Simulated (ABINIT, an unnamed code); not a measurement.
# BP (F-43m): G0W0 with ABINIT, start to end, part 2 of 3

Wanted: ground state, empty states, screening and self-energy for BP (F-43m).

ABINIT 10.8.3.22 (patched build); PBE and many-body steps on it, plane waves. Known limits of the many-body steps: not at the basis limit.

So far. Step 2 (Ground state): The gap is indirect, with the least direct gap 2.13 eV higher.

## 3. Bands along the symmetry lines

Level of this step: DFT, PBE, plane waves, norm-conserving pseudopotentials (ABINIT).

Levels along a band path, at the cheap level, show where the edges lie and whether the meshes to come will hold them.

File run.abi:

```
acell 3*1.0 Angstrom
rprim 
  0.000000000000 2.269000000000 2.269000000000
  2.269000000000 0.000000000000 2.269000000000
  2.269000000000 2.269000000000 0.000000000000
ntypat 2
znucl 5 15
natom 2
typat 1 2
xred 
  0.000000000000 0.000000000000 0.000000000000
  0.250000000000 0.250000000000 0.250000000000
pp_dirpath "pseudos"
pseudos "B.upf, P.upf"
ecut 34
iscf -2
irdden 1
kptopt 0
nkpt 50
kpt 
  0.00000000 0.00000000 0.00000000
  -0.06250000 -0.06250000 0.00000000
  -0.12500000 -0.12500000 0.00000000
  -0.18750000 -0.18750000 0.00000000
  -0.25000000 -0.25000000 0.00000000
  -0.31250000 -0.31250000 0.00000000
  -0.37500000 -0.37500000 0.00000000
  -0.43750000 -0.43750000 0.00000000
  -0.50000000 -0.50000000 0.00000000
  -0.48437500 -0.48437500 0.03125000
  -0.46875000 -0.46875000 0.06250000
  -0.45312500 -0.45312500 0.09375000
  -0.43750000 -0.43750000 0.12500000
  -0.42187500 -0.42187500 0.15625000
  -0.40625000 -0.40625000 0.18750000
  -0.39062500 -0.39062500 0.21875000
  -0.37500000 -0.37500000 0.25000000
  -0.37500000 0.00000000 0.37500000
  -0.32812500 0.00000000 0.32812500
  -0.28125000 0.00000000 0.28125000
  -0.23437500 0.00000000 0.23437500
  -0.18750000 0.00000000 0.18750000
  -0.14062500 0.00000000 0.14062500
  -0.09375000 0.00000000 0.09375000
  -0.04687500 0.00000000 0.04687500
  0.00000000 0.00000000 0.00000000
  0.00000000 0.00000000 0.06250000
  0.00000000 0.00000000 0.12500000
  0.00000000 0.00000000 0.18750000
  0.00000000 0.00000000 0.25000000
  0.00000000 0.00000000 0.31250000
  0.00000000 0.00000000 0.37500000
  0.00000000 0.00000000 0.43750000
  0.00000000 0.00000000 0.50000000
  -0.06250000 -0.03125000 0.46875000
  -0.12500000 -0.06250000 0.43750000
  -0.18750000 -0.09375000 0.40625000
  -0.25000000 -0.12500000 0.37500000
  -0.31250000 -0.15625000 0.34375000
  -0.37500000 -0.18750000 0.31250000
  -0.43750000 -0.21875000 0.28125000
  -0.50000000 -0.25000000 0.25000000
  -0.50000000 -0.28125000 0.21875000
  -0.50000000 -0.31250000 0.18750000
  -0.50000000 -0.34375000 0.15625000
  -0.50000000 -0.37500000 0.12500000
  -0.50000000 -0.40625000 0.09375000
  -0.50000000 -0.43750000 0.06250000
  -0.50000000 -0.46875000 0.03125000
  -0.50000000 -0.50000000 0.00000000
istwfk *1
nband 11
nbdbuf 2
tolwfr 1e-08
nstep 40
prtwf 0
prtvol 0
indata_prefix "in"
outdata_prefix "out"
tmpdata_prefix "tmp"
```

Run with:

```sh
> abinit run.abi > log
```

Numbers of over 12 decimals in the logs are rounded to 6 here.

Log:

```text
.Version 10.8.3.22 of ABINIT. v10.8.2 released Aug 2026.

 Symmetries : space group F-4 3 m (#216); Bravais cF (face-center cubic)
[... echo of the input left out ...]
== DATASET  1 ==================================================================
-   mpi_nproc: 1, omp_nthreads: -1 (-1 if OMP is not activated)

--- !DatasetInfo
iteration_state: {dtset: 1, }
dimensions: {natom: 2, nkpt: 50, mband: 11, nsppol: 1, nspinor: 1, nspden: 1, mpw: 1524, }
cutoff_energies: {ecut:  34.0, pawecutdg:  -1.0, }
electrons: {nelect:   8.00000000E+00, charge:   0.00000000E+00, occopt:   1.00000000E+00, tsmear:   1.00000000E-02, }

 Real(R)+Recip(G) space primitive vectors, cartesian coordinates (Bohr,Bohr^-1):
 R(1)=  0.0000000  4.2877886  4.2877886  G(1)= -0.1166102  0.1166102  0.1166102
 R(2)=  4.2877886  0.0000000  4.2877886  G(2)=  0.1166102 -0.1166102  0.1166102
 R(3)=  4.2877886  4.2877886  0.0000000  G(3)=  0.1166102  0.1166102 -0.1166102
 Unit cell volume ucvol=  1.5766311E+02 bohr^3
 Angles (23,13,12)=  6.00000000E+01  6.00000000E+01  6.00000000E+01 degrees

 getcut: wavevector=  0.0000  0.0000  0.0000  ngfft=  32  32  32
         ecut(hartree)=     34.000   => boxcut(ratio)=   2.01047

--- Pseudopotential description ------------------------------------------------
- B Generated using ONCVPSP code by D. R. Hamann
-  5.00000   3.00000  171031                  znucl, zion, pspdat
12 -101130 1 -1 1534                          pspcod,pspxc,lmax,lloc,mmax
     nproj     2     2     0
  pspatm : epsatm=    3.38844616
         --- l  ekb(1:nproj) -->
             0    8.382104    1.234201
             1   -3.719492   -0.867526
 pspatm: atomic psp has been read  and splines computed

- P Generated using ONCVPSP code by D. R. Hamann
- 15.00000   5.00000  171031                  znucl, zion, pspdat
12 -101130 2 -1 1298                          pspcod,pspxc,lmax,lloc,mmax
     nproj     2     2     2
  pspatm : epsatm=    8.05910421
         --- l  ekb(1:nproj) -->
             0    6.598722    1.052341
[...]
pspatm: atomic psp has been read  and splines computed

--------------------------------------------------------------------------------

================================================================================
 prteigrs : about to open file out_EIG
 Non-SCF case, kpt    1 (  0.00000  0.00000  0.00000), residuals and eigenvalues=
  2.07E-09  2.03E-09  2.54E-09  7.57E-09  9.91E-10  7.95E-09  8.75E-09  2.09E-09
[...]
-3.0111E-01  2.6701E-01  2.6701E-01  2.6701E-01  3.9220E-01  3.9220E-01
  3.9220E-01  5.3740E-01  6.9047E-01  7.0970E-01  7.0970E-01
 Non-SCF case, kpt    2 ( -0.06250 -0.06250  0.00000), residuals and eigenvalues=
  4.40E-09  2.39E-09  4.87E-09  9.99E-09  1.46E-09  4.38E-09  3.97E-09  3.31E-09
[...]
-2.9765E-01  2.5282E-01  2.5282E-01  2.5505E-01  3.8534E-01  4.1020E-01
[...]
3.54E-09  2.57E-09  3.37E-09  7.93E-09  3.89E-09  3.70E-09  8.59E-09  5.77E-09
[...]
-2.8732E-01  2.2366E-01  2.2386E-01  2.2386E-01  3.6930E-01  4.5040E-01
  4.5040E-01  5.4631E-01  6.4728E-01  7.2434E-01  7.3398E-01
[...]
Non-SCF case, kpt   49 ( -0.50000 -0.46875  0.03125), residuals and eigenvalues=
[...]
-1.2244E-01 -4.7675E-02  1.1332E-01  1.1345E-01  3.2073E-01  3.3283E-01
  7.0552E-01  7.0931E-01  8.1682E-01  8.6372E-01  9.1210E-01
 Non-SCF case, kpt   50 ( -0.50000 -0.50000  0.00000), residuals and eigenvalues=
[...]
-1.2278E-01 -4.8232E-02  1.1583E-01  1.1583E-01  3.1652E-01  3.2827E-01
  7.1044E-01  7.1044E-01  8.2597E-01  8.7270E-01  9.2368E-01

--- !ResultsGS
iteration_state: {dtset: 1, }
comment   : Summary of ground state results
lattice_vectors:
- [  0.0000000,   4.2877886,   4.2877886, ]
- [  4.2877886,   0.0000000,   4.2877886, ]
- [  4.2877886,   4.2877886,   0.0000000, ]
lattice_lengths: [   6.06385,    6.06385,    6.06385, ]
lattice_angles: [ 60.000,  60.000,  60.000, ] # degrees, (23, 13, 12)
lattice_volume:   1.5766311E+02
convergence: {deltae:  0.000E+00, res2:  0.000E+00, residm:  9.993E-09, diffor:  0.000E+00, }
etotal    :  -9.89670974E+00
entropy   :   0.00000000E+00
fermie    :   2.67006735E-01
cartesian_stress_tensor: null
pressure_GPa: null
xred      :
- [  0.0000E+00,   0.0000E+00,   0.0000E+00,  B]
- [  2.5000E-01,   2.5000E-01,   2.5000E-01,  P]
cartesian_forces: null
force_length_stats: {min: null, max: null, mean: null, }

 Integrated electronic density in atomic spheres:
 ------------------------------------------------
 Atom  Sphere_radius  Integrated_density
[...]
================================================================================

 ----iterations are completed or convergence reached----

 Mean square residual over all n,k,spin=   47.323E-10; max=  99.929E-10
 reduced coordinates (array xred) for    2 atoms
[...]
cartesian coordinates (angstrom) at end:
    1      0.000000     0.000000     0.000000
    2      1.134500     1.134500     1.134500
 length scales=  1.889726125908  1.889726125908  1.889726125908 bohr
              =  1.000000000000  1.000000000000  1.000000000000 angstroms
 prteigrs : about to open file out_EIG
 Eigenvalues (hartree) for nkpt=  50  k points:
 kpt#   1, nband= 11, wtk=  1.00000, kpt=  0.0000  0.0000  0.0000 (reduced coord)
[...]
kpt#   2, nband= 11, wtk=  1.00000, kpt= -0.0625 -0.0625  0.0000 (reduced coord)
[...]
kpt#   3, nband= 11, wtk=  1.00000, kpt= -0.1250 -0.1250  0.0000 (reduced coord)
[...]
kpt#  49, nband= 11, wtk=  1.00000, kpt= -0.5000 -0.4687  0.0313 (reduced coord)
  -0.12244   -0.04767    0.11332    0.11345    0.32073    0.33283    0.70552    0.70931
   0.81682    0.86372    0.91210
 kpt#  50, nband= 11, wtk=  1.00000, kpt= -0.5000 -0.5000  0.0000 (reduced coord)
  -0.12278   -0.04823    0.11583    0.11583    0.31652    0.32827    0.71044    0.71044
   0.82597    0.87270    0.92368

== END DATASET(S) ==============================================================
================================================================================

 -outvars: echo values of variables after computation  --------
            nband          11
             nkpt          50
          spgroup         216
 [... the other variables as echoed above ...]

 Calculation completed.
```

Numbers from this step:

* gap: 1.260 eV
* k of the valence top: 0, 0, 0
* k of the conduction bottom: -0.4375, -0.4375, 0
* least direct gap: 3.407 eV

The gap is 1.260 eV, −0.020 eV from the run before at this level.

The electronic bands at the labelled points (eV, zero at the top of the highest filled band; v1 is the highest filled band, c1 the lowest empty one):

```tsv
point	v4	v3	v2	v1	c1	c2	c3	c4
Γ	-15.46	0.00	0.00	0.00	3.41	3.41	3.41	7.36
halfway	-13.98	-3.69	-2.73	-2.73	1.82	4.96	7.71	7.71
X	-10.61	-8.58	-4.11	-4.11	1.35	1.67	12.07	12.07
halfway	-10.55	-8.46	-5.05	-3.96	1.65	3.01	11.32	11.62
U	-10.61	-8.16	-6.22	-3.50	2.16	6.00	9.71	10.59
jump to K	-10.61	-8.16	-6.22	-3.50	2.16	6.00	9.71	10.59
halfway	-13.81	-4.91	-3.87	-1.08	4.56	5.09	6.13	8.30
Γ	-15.46	0.00	0.00	0.00	3.41	3.41	3.41	7.36
halfway	-14.35	-4.84	-1.12	-1.12	4.00	4.76	4.76	9.60
L	-12.14	-9.03	-1.76	-1.76	3.78	4.72	4.72	10.13
halfway	-11.48	-8.44	-4.52	-3.11	4.19	5.20	8.29	9.77
W	-10.33	-8.05	-5.67	-5.47	5.33	6.77	7.23	7.45
halfway	-10.48	-8.36	-4.93	-4.86	2.90	3.37	10.21	10.99
X	-10.61	-8.58	-4.11	-4.11	1.35	1.67	12.07	12.07
```

The electronic bands as a text plot (rows in eV, shown from -8.0 to 7.3 only):

```
    6.9 |                   ++++                     +    +
    6.3 |    +            +   +++                       ++
    5.7 |                                           +  +   +
    5.0 |  ++ ++         +      +++         +++++ +++++ +++++
    4.4 |                       +++++      +     +++ +++    +
    3.8 | +     ++      +     ++   +++  +++++++++++++
    3.1 |++            +    ++        ++                     +
    2.5 |  +++    +        +                                  +
    1.9 |     ++   ++++++++                                    ++
    1.2 |       +++++++                                         +
    0.6 |
   -0.1 |**                        ******
   -0.7 | *                      **  *  ****
   -1.3 |  **                   *  **       ****
   -2.0 |    *                **   **    **     *****
   -2.6 |    ***            **   **                 **
   -3.2 |       **        **     **        *          *
   -3.9 |     **  ********      *                    * *        *
   -4.5 |             *                               * *     **
   -5.1 |       **     **     ***           *          * * ***
   -5.8 |                *  **                          ****
   -6.4 |         *       **  **             **
   -7.0 |                   **
   -7.7 |          **      *                   *
         Γ           X  U|K            Γ         L        W     X
```

## 4. Empty states on the mesh, 6×6×6 mesh, 61 bands

The sums over transitions need many empty states on a uniform mesh; this step solves for them.

File run.abi:

```
acell 3*1.0 Angstrom
rprim 
  0.000000000000 2.269000000000 2.269000000000
  2.269000000000 0.000000000000 2.269000000000
  2.269000000000 2.269000000000 0.000000000000
ntypat 2
znucl 5 15
natom 2
typat 1 2
xred 
  0.000000000000 0.000000000000 0.000000000000
  0.250000000000 0.250000000000 0.250000000000
pp_dirpath "pseudos"
pseudos "B.upf, P.upf"
ecut 34
ngkpt 6 6 6
nshiftk 1
shiftk 0 0 0
kptopt 1
chksymbreak 0
iscf -2
irdden 1
istwfk *1
nband 61
nbdbuf 4
tolwfr 1e-09
nstep 60
prtvol 0
indata_prefix "in"
outdata_prefix "out"
tmpdata_prefix "tmp"
```

Run with:

```sh
> abinit run.abi > log
```

Log:

```text
.Version 10.8.3.22 of ABINIT. v10.8.2 released Aug 2026.

 Symmetries : space group F-4 3 m (#216); Bravais cF (face-center cubic)
[... echo of the input left out ...]
== DATASET  1 ==================================================================
-   mpi_nproc: 1, omp_nthreads: -1 (-1 if OMP is not activated)

--- !DatasetInfo
iteration_state: {dtset: 1, }
dimensions: {natom: 2, nkpt: 16, mband: 61, nsppol: 1, nspinor: 1, nspden: 1, mpw: 1524, }
cutoff_energies: {ecut:  34.0, pawecutdg:  -1.0, }
electrons: {nelect:   8.00000000E+00, charge:   0.00000000E+00, occopt:   1.00000000E+00, tsmear:   1.00000000E-02, }

 Real(R)+Recip(G) space primitive vectors, cartesian coordinates (Bohr,Bohr^-1):
 R(1)=  0.0000000  4.2877886  4.2877886  G(1)= -0.1166102  0.1166102  0.1166102
 R(2)=  4.2877886  0.0000000  4.2877886  G(2)=  0.1166102 -0.1166102  0.1166102
 R(3)=  4.2877886  4.2877886  0.0000000  G(3)=  0.1166102  0.1166102 -0.1166102
 Unit cell volume ucvol=  1.5766311E+02 bohr^3
 Angles (23,13,12)=  6.00000000E+01  6.00000000E+01  6.00000000E+01 degrees

 getcut: wavevector=  0.0000  0.0000  0.0000  ngfft=  32  32  32
         ecut(hartree)=     34.000   => boxcut(ratio)=   2.01047

--- Pseudopotential description ------------------------------------------------
- B Generated using ONCVPSP code by D. R. Hamann
-  5.00000   3.00000  171031                  znucl, zion, pspdat
12 -101130 1 -1 1534                          pspcod,pspxc,lmax,lloc,mmax
     nproj     2     2     0
  pspatm : epsatm=    3.38844616
         --- l  ekb(1:nproj) -->
             0    8.382104    1.234201
             1   -3.719492   -0.867526
 pspatm: atomic psp has been read  and splines computed

- P Generated using ONCVPSP code by D. R. Hamann
- 15.00000   5.00000  171031                  znucl, zion, pspdat
12 -101130 2 -1 1298                          pspcod,pspxc,lmax,lloc,mmax
     nproj     2     2     2
  pspatm : epsatm=    8.05910421
         --- l  ekb(1:nproj) -->
             0    6.598722    1.052341
[...]
pspatm: atomic psp has been read  and splines computed

--------------------------------------------------------------------------------

================================================================================
 prteigrs : about to open file out_EIG
 Non-SCF case, kpt    1 (  0.00000  0.00000  0.00000), residuals and eigenvalues=
  3.44E-11  1.01E-10  2.35E-10  9.00E-10  1.60E-10  1.46E-10  2.90E-10  3.89E-10
  4.97E-11  6.22E-11  1.81E-10  7.81E-11  4.19E-10  8.89E-10  1.07E-10  5.56E-10
  7.23E-10  9.94E-10  8.72E-11  1.47E-10  2.74E-10  6.93E-11  7.16E-10  9.69E-11
[...]
4.07E-10  3.14E-10  5.97E-09  2.45E-04  7.40E-04
 -3.0111E-01  2.6701E-01  2.6701E-01  2.6701E-01  3.9220E-01  3.9220E-01
  3.9220E-01  5.3740E-01  6.9047E-01  7.0970E-01  7.0970E-01  8.4388E-01
  8.4388E-01  8.4388E-01  1.0582E+00  1.3818E+00  1.3818E+00  1.3818E+00
[...]
2.7273E+00  2.7273E+00  2.9237E+00  2.9237E+00  2.9237E+00  2.9743E+00
  3.0293E+00  3.0293E+00  3.0293E+00  3.1985E+00  3.3690E+00  3.7275E+00
  3.7282E+00
 prteigrs : prtvol=0 or 1, do not print more k-points.

--- !ResultsGS
iteration_state: {dtset: 1, }
comment   : Summary of ground state results
lattice_vectors:
- [  0.0000000,   4.2877886,   4.2877886, ]
- [  4.2877886,   0.0000000,   4.2877886, ]
- [  4.2877886,   4.2877886,   0.0000000, ]
lattice_lengths: [   6.06385,    6.06385,    6.06385, ]
lattice_angles: [ 60.000,  60.000,  60.000, ] # degrees, (23, 13, 12)
lattice_volume:   1.5766311E+02
convergence: {deltae:  0.000E+00, res2:  0.000E+00, residm:  9.998E-10, diffor:  0.000E+00, }
etotal    :  -9.89670974E+00
entropy   :   0.00000000E+00
fermie    :   2.67006735E-01
cartesian_stress_tensor: null
pressure_GPa: null
xred      :
- [  0.0000E+00,   0.0000E+00,   0.0000E+00,  B]
- [  2.5000E-01,   2.5000E-01,   2.5000E-01,  P]
cartesian_forces: null
force_length_stats: {min: null, max: null, mean: null, }

 Integrated electronic density in atomic spheres:
 ------------------------------------------------
 Atom  Sphere_radius  Integrated_density
[...]
================================================================================

 ----iterations are completed or convergence reached----

 Mean square residual over all n,k,spin=   37.920E-11; max=  99.979E-11
 reduced coordinates (array xred) for    2 atoms
       0.000000000000      0.000000000000      0.000000000000
       0.250000000000      0.250000000000      0.250000000000

 cartesian coordinates (angstrom) at end:
    1      0.000000     0.000000     0.000000
    2      1.134500     1.134500     1.134500
 length scales=  1.889726125908  1.889726125908  1.889726125908 bohr
              =  1.000000000000  1.000000000000  1.000000000000 angstroms
 prteigrs : about to open file out_EIG
 Eigenvalues (hartree) for nkpt=  16  k points:
 kpt#   1, nband= 61, wtk=  0.00463, kpt=  0.0000  0.0000  0.0000 (reduced coord)
[...]
2.65939    2.68418    2.68418    2.68418    2.68597    2.68597    2.68597    2.72732
   2.72732    2.72732    2.92373    2.92373    2.92373    2.97434    3.02932    3.02932
   3.02932    3.19846    3.36903    3.72749    3.72821
 prteigrs : prtvol=0 or 1, do not print more k-points.

== END DATASET(S) ==============================================================
================================================================================

 -outvars: echo values of variables after computation  --------
            nband          61
             nkpt          16
          spgroup         216
 [... the other variables as echoed above ...]

 Calculation completed.
```

Numbers from this step:

* gap: 1.347 eV
* k of the valence top: 0, 0, 0
* k of the conduction bottom: 0.5, 0.5, 0
* least direct gap: 3.407 eV
* k points computed: 16
* lowest point of the top converged band, above the valence top: 75.1663 eV

On this mesh the gap is 1.347 eV. The earlier step found 1.280 eV, so this mesh misses an edge.

## 5. Screening, 6×6×6 mesh, 57 bands, screening to 176.9 eV

The RPA dielectric matrix is built and inverted for each q.

This step: RPA screening on PBE, plane waves, norm-conserving pseudopotentials.

Changes to run.abi since step 4:

```diff
@@ -20,10 +20,11 @@
 chksymbreak 0
-iscf -2
-irdden 1
 istwfk *1
-nband 61
-nbdbuf 4
-tolwfr 1e-09
-nstep 60
-prtvol 0
+occopt 1
+irdwfk 1
+optdriver 3
+nband 57
+ecuteps 6.5
+inclvkb 2
+awtr 1
+symchi 1
 indata_prefix "in"
```

Run with:

```sh
> abinit run.abi > log
```

Log:

```text
.Version 10.8.3.22 of ABINIT. v10.8.2 released Aug 2026.

 Symmetries : space group F-4 3 m (#216); Bravais cF (face-center cubic)
[... echo of the input left out ...]
== DATASET  1 ==================================================================
-   mpi_nproc: 1, omp_nthreads: -1 (-1 if OMP is not activated)

--- !DatasetInfo
iteration_state: {dtset: 1, }
dimensions: {natom: 2, nkpt: 16, mband: 57, nsppol: 1, nspinor: 1, nspden: 1, mpw: 1524, }
cutoff_energies: {ecut:  34.0, pawecutdg:  -1.0, }
electrons: {nelect:   8.00000000E+00, charge:   0.00000000E+00, occopt:   1.00000000E+00, tsmear:   1.00000000E-02, }

 SCREENING: Calculation of the susceptibility and dielectric matrices

 Based on a program developped by R.W. Godby, V. Olevano, G. Onida, and L. Reining.
 Incorporated in ABINIT by V. Olevano, G.-M. Rignanese, and M. Torrent.
.Using double precision arithmetic ; gwpc =  8

[... cell and pseudopotentials left out ...]
--------------------------------------------------------------------------------

 ==== K-mesh for the wavefunctions ====
 Number of points in the irreducible wedge :    16
[... list of points left out ...]
 Together with 24 symmetry operations and time-reversal symmetry
 yields   216 points in the full Brillouin Zone.

 ==== Q-mesh for the screening function ====
 Number of points in the irreducible wedge :    16
[... list of points left out ...]
 Together with 24 symmetry operations and time-reversal symmetry
 yields   216 points in the full Brillouin Zone.

 setmesh: FFT mesh size selected  =    24x   24x   24
          total number of points  =        13824

 vcoul_init : cutoff-mode = AUXILIARY_FUNCTION
 q-points for optical limit:   1
     1)      0.000010    0.000020    0.000030

- screening: taking advantage of time-reversal symmetry
- Maximum band index for partially occupied states nbvw = 4
- Remaining bands to be divided among processors   nbcw = 53
- Number of bands treated by each node ~53

 Number of electrons calculated from density =    8.0000; Expected =    8.0000
 average of density, n =  0.050741
 r_s =    1.6757
 omega_plasma =   21.7288 [eV]

 calculating chi0 at frequencies [eV] :
  1    0.000000E+00    0.000000E+00
  2    0.000000E+00    2.172879E+01

--------------------------------------------------------------------------------
  q-point number  1        q = ( 0.000000, 0.000000, 0.000000) [r.l.u.]
--------------------------------------------------------------------------------
[... chi0 elements left out ...]
 For q-point:  0.000010 0.000020 0.000030
  dielectric constant =   9.7312
  dielectric constant without local fields =  10.6491

  Average fulfillment of the sum rule on Im[epsilon] for q-point    1 :     82.06  [%]
[... wings left out ...]
  q-point number  2        q = ( 0.166667, 0.000000, 0.000000) [r.l.u.]
--------------------------------------------------------------------------------
[... chi0 elements left out ...]
  Average fulfillment of the sum rule on Im[epsilon] for q-point    2 :     91.62  [%]

 [... 14 further q-points ...]
```

This step gave:

- ε∞ with local fields, on this mesh, along the program's q direction: 9.731
- the same without local fields: 10.65
- plasma frequency: 21.73 eV
- plane waves in the screening matrix: 137

Local fields lower ε∞ by 9 %.

(Part 2 of 3 ends here.)

[Paths, hosts, dates, memory and timing lines, banners, echoed tables and standing remarks are left out of the program output.]

[Logs are printed without paths, hosts, clocks, repeated set-up lines and the standing remarks that a program may print on its own settings, such as how far it seeks lower states.]

[Runs of the session that timed out or met a known fault of the program may be left out.]

[Hosts, paths, dates, database ids (printed as entryN), source tags and the programs' standing remarks are cut or masked in the printed files.]

[G0W0 gaps are taken among the corrected bands and points alone; a level outside them can change the order at an edge.]

[Where the unnamed code stands beside ABINIT at settings called matched, ABINIT's density can come from a denser mesh and the files from another edition; pairs whose starting gaps differed by over 0.03 eV were left out, so agreement reads better than it is.]
